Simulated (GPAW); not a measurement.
# Bands by layer and vacuum level of monolayer PtTeSe, part 2 of 5

How far below the vacuum do the levels of monolayer PtTeSe lie, and where along the normal do they sit? Spin–orbit coupling is left out of the bands unless a step names it.

GPAW 26.7.0; DFT, LDA, PAW datasets of GPAW, plane waves, scalar-relativistic.

So far: Starting point; The crystal that the slab is cut from.

**3. Relaxing the atoms**

System of this step: TePtSe. The cell holds 3 atoms: 1 Te, 1 Pt and 1 Se. Its edges and angles: a = 3.908 Å, b = 3.908 Å, c = 17.659 Å, α = 90.0°, β = 90.0°, γ = 120.0°. It derives from TePtSe. How the cell was made: sheets cut from a layered crystal; 1 sheet. Regions: L1, 1 atom (1 Te); L2, 1 atom (1 Pt); L3, 1 atom (1 Se). Vacuum lies along c.

Levels and vacuum steps follow bond lengths, so the atoms are relaxed first. A dipole correction cancels the field between unlike faces.

File run.py:

```python
import json
import numpy as np
from ase import Atoms
from ase.parallel import paropen
from gpaw import GPAW, PW, FermiDirac, Mixer, MixerDif, setup_paths
from ase.constraints import FixAtoms
from ase.optimize import BFGS

atoms = Atoms(['Te', 'Pt', 'Se'],
              cell=[[3.907667, 0.0, 0.0], [-1.953834, 3.384139, 0.0], [0.0, 0.0, 17.659005]],
              scaled_positions=[[0.0, 0.0, 0.575288], [0.333333, 0.666667, 0.49659], [0.666667, 0.333333, 0.424712]],
              pbc=(True, True, False))
params = dict(mode=PW(420),
              xc='LDA',
              kpts={'size': (12, 12, 1), 'gamma': True},
              occupations=FermiDirac(0.05),
              nbands=-8,
              maxiter=200,
              txt='gs.txt',
              mixer=Mixer(0.05, 8, 80),
              poissonsolver={'dipolelayer': 'xy'})
atoms.calc = calc = GPAW(**params)
opt = BFGS(atoms, trajectory='relax.traj', logfile='relax.log')
done = opt.run(fmax=0.03, steps=45)
atoms.get_potential_energy()
ef = calc.get_fermi_level()
nk, ns = len(calc.get_ibz_k_points()), calc.get_number_of_spins()
out = dict(free=atoms.get_potential_energy(force_consistent=True), ef=ef, nel=calc.get_number_of_electrons(), cell=atoms.cell[:], frac=atoms.get_scaled_positions(wrap=False),
           eig=[[calc.get_eigenvalues(k, s) for k in range(nk)] for s in range(ns)], forces=atoms.get_forces(apply_constraint=False), done=bool(done))
out['v'] = calc.get_electrostatic_potential().mean(axis=(0, 1))
with paropen('out.json', 'w') as f:
    json.dump(out, f, default=lambda a: a.tolist())
```

Run with:

```
> OMP_NUM_THREADS=1 mpirun -n 4 gpaw python run.py > run.log
```

Numbers of over 12 decimals in the logs are rounded to 6 here.

The program printed:

```text
__  _  _
 | _ |_)|_||  |
 |__||  | ||/\| - 26.7.0

units:  Angstrom and eV
cores:  4
OpenMP: True

Versions:

Paths:

Git-hashes:

OMP_NUM_THREADS: 1

Environment variables:
  GPAW_CPUPY:          False
  GPAW_DEBUG:          False
  GPAW_MPI_BACKEND:    cgpaw
  GPAW_MPI_OPTIONS:    None
  GPAW_NO_C_EXTENSION: False
  GPAW_NO_GPU_MPI:     False
  GPAW_TRACE:          False
  GPAW_USE_GPUS:       False

Input parameters:
  mode=PW(ecut=420.0),
  kpts=MonkhorstPack(size=(12, 12, 1), gamma=True),
  maxiter=200,
  mixer=Pulay(name='pulay', nmaxold=8, beta=0.05, weight=80, sigma=0.015, g_ss=None),
  nbands=-8,
  occupations=Occupations(name='fermi-dirac', width=0.05, fixmagmom=False),
  poissonsolver=PoissonSolver(dipolelayer='xy'),
  xc=XC(name='LDA')

Diagonalizing LCAO Hamiltonian
Converting LCAO to pw mode

       TePt

             Se

Atoms  # Å, Bohr magnetons
|   | symbol |         x |        y |         z |    initial magnetic moments |
|---|--------|-----------|----------|-----------|-----------------------------|
| 0 |     Te |  0.000000 | 0.000000 | 10.159014 | ( 0.0000,  0.0000,  0.0000) |
| 1 |     Pt | -0.000002 | 2.256094 |  8.769285 | ( 0.0000,  0.0000,  0.0000) |
| 2 |     Se |  1.953835 | 1.128045 |  7.499991 | ( 0.0000,  0.0000,  0.0000) |

Unit cell  # Å
| periodic |         x |        y |         z |   lengths |     angles |
|----------|-----------|----------|-----------|-----------|------------|
|      yes |  3.907667 | 0.000000 |  0.000000 |  3.907667 |  90.000000 |
|      yes | -1.953834 | 3.384139 |  0.000000 |  3.907667 |  90.000000 |
|       no |  0.000000 | 0.000000 | 17.659005 | 17.659005 | 120.000006 |

Number of symmetries: 1
Symmetry operations  # r_c * U_cc + t_c -> r_c
|   | kind |            matrix            |
|---|------|------------------------------|
| 0 |  E   |  1, 0, 0,  0, 1, 0,  0, 0, 1 |

BZ-sampling:
  Number of BZ points: 144
  Number of IBZ points: 74

  Monkhorst-Pack size: [12, 12, 1]
  Monkhorst-Pack shift: [0.041667, 0.041667, 0.0]

K-points  # in reciprocal-cell coordinates
|     |                                coordinates |     weight |
|-----|--------------------------------------------|------------|
|   0 | ( -0.00000000,  -0.00000000,   0.00000000) | 0.00694444 |
|   1 | ( -0.00000000,   0.08333333,   0.00000000) | 0.01388889 |
|   2 | ( -0.00000000,   0.16666667,   0.00000000) | 0.01388889 |
|   3 | ( -0.00000000,   0.25000000,   0.00000000) | 0.01388889 |
|   4 | ( -0.00000000,   0.33333333,   0.00000000) | 0.01388889 |
|   5 | ( -0.00000000,   0.41666667,   0.00000000) | 0.01388889 |
|   6 | ( -0.00000000,   0.50000000,   0.00000000) | 0.00694444 |
|   7 | (  0.08333333,  -0.41666667,   0.00000000) | 0.01388889 |
|   8 | (  0.08333333,  -0.33333333,   0.00000000) | 0.01388889 |
|   9 | (  0.08333333,  -0.25000000,   0.00000000) | 0.01388889 |
| ... |                                            |            |
|  73 | (  0.50000000,   0.50000000,   0.00000000) | 0.00694444 |

Plane wave coefficients: 4643
Cutoff: 420.0 eV

Spin-components: 1 (collinear spins)
Bands:           22
Projectors:      16
Spin-degeneracy: 2
Datatype:        complex128

  Storage: CPU
  Wave functions: 120_940_864 bytes (30_235_216 per core)
  Projectors: 153_924_736 bytes (38_481_184 per core)

Parallelization:
  kpt:    4
  domain: 1
  band:   1

Density:
  Valence electrons: 28.0
  Components: 1
  Grid points: [20 20 84]
  Charge: 0.0  # |e|

Potential:
  Grid points: [20 20 84]

species:
  Te:
    name:    Tellurium
    Z:       52.0
    valence: 6
    core:    46
    charge:  0.0  # [|e|]
    file:    Te.LDA.gz
    compensation charges:
      type: gauss
      rc: 0.36  # [Å]
      lmax: 2
    cutoffs:
      filter: 2.09  # [Å]
      core: 3.17  # [Å]
    projectors
    | kind |    occ | energy [eV] | rcut [Å] |
    |------|--------|-------------|----------|
    |   5s |  2.000 |     -15.337 |    1.180 |
    |   5p |  4.000 |      -6.113 |    1.196 |
    |    s |        |      11.875 |    1.180 |
    |    p |        |      21.098 |    1.196 |
    |    d |        |       0.000 |    1.238 |

    Using partial waves for Te as LCAO basis

  Pt:
    name:    Platinum
    Z:       78.0
    valence: 16
    core:    62
    charge:  0.0  # [|e|]
    file:    Pt.LDA.gz
    compensation charges:
      type: gauss
      rc: 0.41  # [Å]
      lmax: 2
    cutoffs:
      filter: 2.26  # [Å]
      core: 2.26  # [Å]
    projectors
    | kind |    occ | energy [eV] | rcut [Å] |
    |------|--------|-------------|----------|
    |   6s |  1.000 |      -5.930 |    1.307 |
    |   5p |  6.000 |     -56.318 |    1.371 |
    |   6p |  0.000 |      -0.962 |    1.371 |
    |   5d |  9.000 |      -6.387 |    1.307 |
    |    s |        |      21.281 |    1.307 |
    |    d |        |      20.825 |    1.307 |

    Using partial waves for Pt as LCAO basis

  Se:
    name:    Selenium
    Z:       34.0
    valence: 6
    core:    28
    charge:  0.0  # [|e|]
    file:    Se.LDA.gz
    compensation charges:
      type: gauss
      rc: 0.27  # [Å]
      lmax: 2
    cutoffs:
      filter: 1.77  # [Å]
      core: 2.67  # [Å]
    projectors
    | kind |    occ | energy [eV] | rcut [Å] |
    |------|--------|-------------|----------|
    |   4s |  2.000 |     -17.472 |    0.847 |
    |   4p |  4.000 |      -6.656 |    1.005 |
    |    s |        |       9.739 |    0.847 |
    |    p |        |      20.555 |    1.005 |
    |    d |        |       0.000 |    0.847 |

    Using partial waves for Se as LCAO basis

Reference energy: -750751.418653  # eV

eigensolver:
  PPCG
  Converge bands: occupied
  niter=2

density mixing:
  Pulay-Mixer
  Linear mixing parameters: 0.05
  Old densities: 8
  Fourier metric: weight=80, sigma=0.015

occupation numbers:
  Fermi-Dirac:
    width: 0.0500  # eV

<gpaw.new.pw.poisson.DipoleLayerPWPoissonSolver object at 0xb33dbc52660>
xc functional:
  name: None

Initialization done in: 1.726 s

convergence criteria:
- Maximum [total energy] change in last 3 cyles: 0.0005 eV / valence electron
- Maximum integral of absolute [dens]ity change: 0.0001 electrons / valence electron
- Maximum integral of absolute [eigenst]ate change: 4e-08 eV^2 / valence electron
maximum number of iterations: 200

SCF iterations
|iter     |     time |      energy | eigst |  dens |
|---------|----------|-------------|-------|-------|
|iter:   1|       0s |  -17.565569 | +0.17 |       |
|iter:   2|       1s |  -17.273880 | -1.45 | -1.10 |
|iter:   3|       2s |  -16.851533 | -1.49 | -1.16 |
|iter:   4|       3s |  -16.810806 | -2.01 | -1.37 |
[...]
|iter:   8|      33s |  -16.709669c| -7.57c| -4.43c|

Converged in 8 steps
SCF loop duration: 5.626 s (0.703 s/step)
Energy contributions relative to reference atoms: (reference = -750751.418653)

Energy contributions:
  Kinetic:           3.226573
  Coulomb:          -5.346535
  Zero:             -0.552457
  External:          0.000000
  Xc:              -14.037244
  Entropy:          -0.000011
  Spinorbit:         0.000000
  ----------------------------
  Free energy:     -16.709675
  Extrapolated:    -16.709669

dipole moment: (-8.496373, -14.433087, 0.054895)  # |e|*Ang

Fermi level: -1.263
Eigenvalues  # (at kpt = [-0.000, -0.000, 0.000])
| band index |      eig [eV] | occ [0-2] |
|------------|---------------|-----------|
[...]
|        ... |               |           |
[...]
Gap: 0.951 eV
Transition (v -> c):
  (s=0, k=25, n=13, [0.17, 0.08, 0.00]) -> (s=0, k=33, n=14, [0.25, -0.25, 0.00])
Direct/indirect transitions are different
Direct gap: 1.093 eV
Transition at: (s=0, k=33, n=13, [0.25, -0.25, 0.00])
vacuum-level: 3.726  # V
Workfunctions: 4.622, 5.358 eV (top, bottom)

Forces  # eV/Ang
|        x |        y |        z |
|----------|----------|----------|
|  0.00001 | -0.00003 |  0.03751 |  # Te   0
| -0.00001 |  0.00006 | -0.11451 |  # Pt   1
| -0.00000 | -0.00002 |  0.06812 |  # Se   2

Force computation time: 0.066  # s

       TePt

             Se

Atoms  # Å, Bohr magnetons
|   | symbol |         x |        y |         z |    initial magnetic moments |
|---|--------|-----------|----------|-----------|-----------------------------|
| 0 |     Te | -0.000000 | 0.000007 | 10.098400 | ( 0.0000,  0.0000,  0.0000) |
| 1 |     Pt | -0.000000 | 2.256089 |  8.777366 | ( 0.0000,  0.0000,  0.0000) |
| 2 |     Se |  1.953833 | 1.128043 |  7.552278 | ( 0.0000,  0.0000,  0.0000) |

Unit cell  # Å
| periodic |         x |        y |         z |   lengths |     angles |
|----------|-----------|----------|-----------|-----------|------------|
|      yes |  3.907667 | 0.000000 |  0.000000 |  3.907667 |  90.000000 |
|      yes | -1.953834 | 3.384139 |  0.000000 |  3.907667 |  90.000000 |
|       no |  0.000000 | 0.000000 | 17.659005 | 17.659005 | 120.000006 |

Initialization done in: 0.140 s

convergence criteria:
- Maximum [total energy] change in last 3 cyles: 0.0005 eV / valence electron
- Maximum integral of absolute [dens]ity change: 0.0001 electrons / valence electron
- Maximum integral of absolute [eigenst]ate change: 4e-08 eV^2 / valence electron
maximum number of iterations: 200

SCF iterations
|iter     |     time |      energy | eigst |  dens |
|---------|----------|-------------|-------|-------|
|iter:   1|      34s |  -16.711150c| -3.89 |       |
[...]
|iter:   3|      36s |  -16.710122c| -4.86 | -2.93 |
|iter:   4|      36s |  -16.710090c| -6.02 | -3.30 |
|iter:   5|      37s |  -16.710078c| -6.51 | -3.51 |
|iter:   6|      38s |  -16.710075c| -6.89 | -3.86 |
|iter:   7|      39s |  -16.710074c| -7.02 | -4.03c|
|iter:   8|      39s |  -16.710074c| -7.72c| -4.60c|

Converged in 8 steps
SCF loop duration: 5.587 s (0.698 s/step)
Energy contributions relative to reference atoms: (reference = -750751.418653)

Energy contributions:
  Kinetic:           3.106582
  Coulomb:          -5.241217
  Zero:             -0.551250
  External:          0.000000
  Xc:              -14.024183
  Entropy:          -0.000012
  Spinorbit:         0.000000
  ----------------------------
  Free energy:     -16.710080
  Extrapolated:    -16.710074

dipole moment: (-8.497716, -14.432961, 0.054966)  # |e|*Ang

Fermi level: -1.262
Eigenvalues  # (at kpt = [-0.000, -0.000, 0.000])
| band index |      eig [eV] | occ [0-2] |
|------------|---------------|-----------|
[...]
|        ... |               |           |
[...]
Gap: 0.945 eV
Transition (v -> c):
  (s=0, k=25, n=13, [0.17, 0.08, 0.00]) -> (s=0, k=33, n=14, [0.25, -0.25, 0.00])
Direct/indirect transitions are different
Direct gap: 1.088 eV
Transition at: (s=0, k=33, n=13, [0.25, -0.25, 0.00])
vacuum-level: 3.726  # V
Workfunctions: 4.618, 5.359 eV (top, bottom)

Forces  # eV/Ang
|        x |        y |        z |
|----------|----------|----------|
|  0.00000 | -0.00000 | -0.01167 |  # Te   0
| -0.00000 |  0.00001 | -0.02260 |  # Pt   1
| -0.00000 |  0.00000 |  0.03246 |  # Se   2

Force computation time: 0.066  # s

       TePt

             Se

Atoms  # Å, Bohr magnetons
|   | symbol |         x |        y |         z |    initial magnetic moments |
|---|--------|-----------|----------|-----------|-----------------------------|
| 0 |     Te | -0.000000 | 0.000007 | 10.097236 | ( 0.0000,  0.0000,  0.0000) |
| 1 |     Pt | -0.000000 | 2.256090 |  8.776183 | ( 0.0000,  0.0000,  0.0000) |
| 2 |     Se |  1.953833 | 1.128043 |  7.554562 | ( 0.0000,  0.0000,  0.0000) |

Unit cell  # Å
| periodic |         x |        y |         z |   lengths |     angles |
|----------|-----------|----------|-----------|-----------|------------|
|      yes |  3.907667 | 0.000000 |  0.000000 |  3.907667 |  90.000000 |
|      yes | -1.953834 | 3.384139 |  0.000000 |  3.907667 |  90.000000 |
|       no |  0.000000 | 0.000000 | 17.659005 | 17.659005 | 120.000006 |

Initialization done in: 0.140 s

convergence criteria:
- Maximum [total energy] change in last 3 cyles: 0.0005 eV / valence electron
- Maximum integral of absolute [dens]ity change: 0.0001 electrons / valence electron
- Maximum integral of absolute [eigenst]ate change: 4e-08 eV^2 / valence electron
maximum number of iterations: 200

SCF iterations
|iter     |     time |      energy | eigst |  dens |
|---------|----------|-------------|-------|-------|
|iter:   1|      40s |  -16.710257c| -4.69 |       |
|iter:   2|      41s |  -16.710193c| -5.93 | -3.19 |
|iter:   3|      41s |  -16.710171c| -5.99 | -3.42 |
|iter:   4|      42s |  -16.710158c| -6.32 | -3.70 |
|iter:   5|      43s |  -16.710156c| -7.13 | -3.99 |
|iter:   6|      44s |  -16.710155c| -7.74c| -4.19c|

Converged in 6 steps
SCF loop duration: 4.466 s (0.744 s/step)
Energy contributions relative to reference atoms: (reference = -750751.418653)

Energy contributions:
  Kinetic:           3.301311
  Coulomb:          -5.401808
  Zero:             -0.551700
  External:          0.000000
  Xc:              -14.057952
  Entropy:          -0.000013
  Spinorbit:         0.000000
  ----------------------------
  Free energy:     -16.710162
  Extrapolated:    -16.710155

dipole moment: (-8.498176, -14.433825, 0.050530)  # |e|*Ang

Fermi level: -1.258
Eigenvalues  # (at kpt = [-0.000, -0.000, 0.000])
| band index |      eig [eV] | occ [0-2] |
|------------|---------------|-----------|
[...]
|        ... |               |           |
[...]
|         14 |         0.945 |     0.000 |
|         15 |         0.945 |     0.000 |
|         16 |         2.094 |     0.000 |
|         17 |         3.121 |     0.000 |
|         18 |         3.397 |     0.000 |
|         19 |         3.876 |     0.000 |
|         20 |         4.900 |     0.000 |
|         21 |         5.299 |     0.000 |

Gap: 0.940 eV
Transition (v -> c):
  (s=0, k=25, n=13, [0.17, 0.08, 0.00]) -> (s=0, k=33, n=14, [0.25, -0.25, 0.00])
Direct/indirect transitions are different
Direct gap: 1.082 eV
Transition at: (s=0, k=33, n=13, [0.25, -0.25, 0.00])
vacuum-level: 3.723  # V
Workfunctions: 4.610, 5.351 eV (top, bottom)

Forces  # eV/Ang
|        x |        y |       z |
|----------|----------|---------|
|  0.00000 | -0.00000 | 0.00152 |  # Te   0
| -0.00000 | -0.00000 | 0.00499 |  # Pt   1
| -0.00000 | -0.00000 | 0.00248 |  # Se   2

Force computation time: 0.066  # s

timing:  # [seconds]
  Total:  46.092  # ━━━━━━━━━━━━━━━━━━━━━━━━━━━━━━━━━━━━━━━━━━━━━━━━━━━━━━━━━
  Init:    1.525  # ━━
  SCF:    43.190  # ━━━━━━━━━━━━━━━━━━━━━━━━━━━━━━━━━━━━━━━━━━━━━━━━━━━━━╸
  Forces:  0.397  # ╸
  Move:    0.701  # ━

Max RSS: 263.531  # MiB
```

It took 47 s on 4 MPI ranks of AMD EPYC 9R45, shared host.

Relaxation path:

```csv
step,energy less that of the first step (eV),largest force (eV/Å)
1,0.0000,0.7366
2,-0.0115,0.6111
3,-0.0382,0.1811
4,-0.0388,0.1145
5,-0.0392,0.0325
6,-0.0393,0.0050
```

The atoms that moved most (Å):

| atom | dx | dy | dz | length |
| --- | --- | --- | --- | --- |
| Te1 | 0.000 | 0.000 | -0.062 | 0.062 |
| Se3 | 0.000 | 0.000 | 0.055 | 0.055 |
| Pt2 | 0.000 | 0.000 | 0.007 | 0.007 |

The relaxed structure:

```
Te Pt Se
1.0
     3.90767    0.00000    0.00000
    -1.95383    3.38414    0.00000
     0.00000    0.00000   17.65901
Te Pt Se
1 1 1
Direct
  0.00000 0.00000 0.57179
  0.33333 0.66667 0.49698
  0.66667 0.33333 0.42780
```

This step gave:

```
free energy                                                         : -16.71 eV
Fermi energy                                                        : -1.258 eV
gap on the k-mesh                                                   : 0.9401 eV
ionisation potential, upper face                                    : 5.100 eV
upper vacuum level less the lowest empty level (Kohn–Sham affinity) : 4.16 eV
ionisation potential, lower face                                    : 5.841 eV
```

The relaxation ends 13 meV an atom lower, with a reported largest force of 0.0050 eV/Å.

[end of part 2 of 5]

[Logs are printed without paths, hosts, clocks, repeated set-up lines and the standing remarks that a program may print on its own settings, such as how far it seeks lower states.]

[Hosts, paths, dates, database ids (printed as entryN), source tags and the programs' standing remarks are cut or masked in the printed files.]

[Maps of the electrostatic potential energy from the unnamed code leave out the sawtooth potential of an applied field or a dipole correction, so their vacuum need not be flat; work functions include it.]
